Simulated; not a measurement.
Records of electronic-structure calculations.

### How GaSb (F-43m) expands on warming

It takes space group F-43m (No. 216, cubic). The conventional cell has a = 6.284 Å, b = 6.284 Å, c = 6.284 Å, α = 90.00°, β = 90.00°, γ = 90.00°. Nearest to Ga lie 4 Sb at 2.72 Å. Nearest to Sb lie 4 Ga at 2.72 Å. Farther neighbours are not listed.

```
Ga Sb
1.0
     0.00000    3.14175    3.14175
     3.14175    0.00000    3.14175
     3.14175    3.14175    0.00000
Ga Sb
1 1
Direct
  0.00000 0.00000 0.00000
  0.25000 0.25000 0.25000
```

```yaml
method: DFT RPBE, scalar-relativistic, plane waves, PAW
program: unnamed code
settings_of_one_run: cutoff 487.2 eV, 12×12×12 k-mesh, Methfessel-Paxton occupations, smearing width 0.2 eV, highest temperature 800 K, 2×2×2 q-mesh
cost: 6 runs, 56 min in all on 4 threads of Arm Neoverse V2, shared host (the runs of this entry)
notes: The database entry behind the starting cell differs from later determinations by our own check (about 0.4 % long). The program’s warnings: phonon interpolation lacks quadrupole term and thermal expansion settings. C_P at room temperature is 97 % of the classical 3R an atom. In this metal the study includes the electrons’ free energy, which adds a term that grows with temperature, so the heat capacities need not level off at 3R. The program warned that the phonons of some cells were interpolated without the dipole term. This functional closes the gap of a crystal that is a semiconductor, so the runs use smearing; on a Γ-centred mesh partly filled states at the band edge can then soften the optical modes and make the results hang on the k-mesh, which was not tested here.
settings_of_these_figures: RPBE, 487.2 eV, k 12×12×12, q 2×2×2
volume_expansion_coefficient_at_298_k: 24.10 1e-6/K
c_p_at_298_k: 24.07 J/mol-atom/K
entropy_at_298_k: 40.49 J/mol-atom/K
isothermal_bulk_modulus_at_298_k: 37.83 GPa
grueneisen_parameter_at_298_k: 0.7168
volume_at_298_k: 31.27 Å³/atom
principal_linear_expansion_coefficients_at_298_k: 8.034, 8.034, 8.034 1e-6/K
```

Near room temperature GaSb expands by 24.1 × 10⁻⁶/K in volume by RPBE, with C_P = 24.1 J/(mol K) per mole of atoms and B_T = 37.8 GPa. The q-mesh is coarse, and the expansion can converge slowly with it.

[Logs are printed without paths, hosts, clocks, repeated set-up lines and the standing remarks that a program may print on its own settings, such as how far it seeks lower states.]

[Hosts, paths, dates, database ids (printed as entryN), source tags and the programs' standing remarks are cut or masked in the printed files.]

[A step with changed settings may run another functional than the one named; its input shows which.]
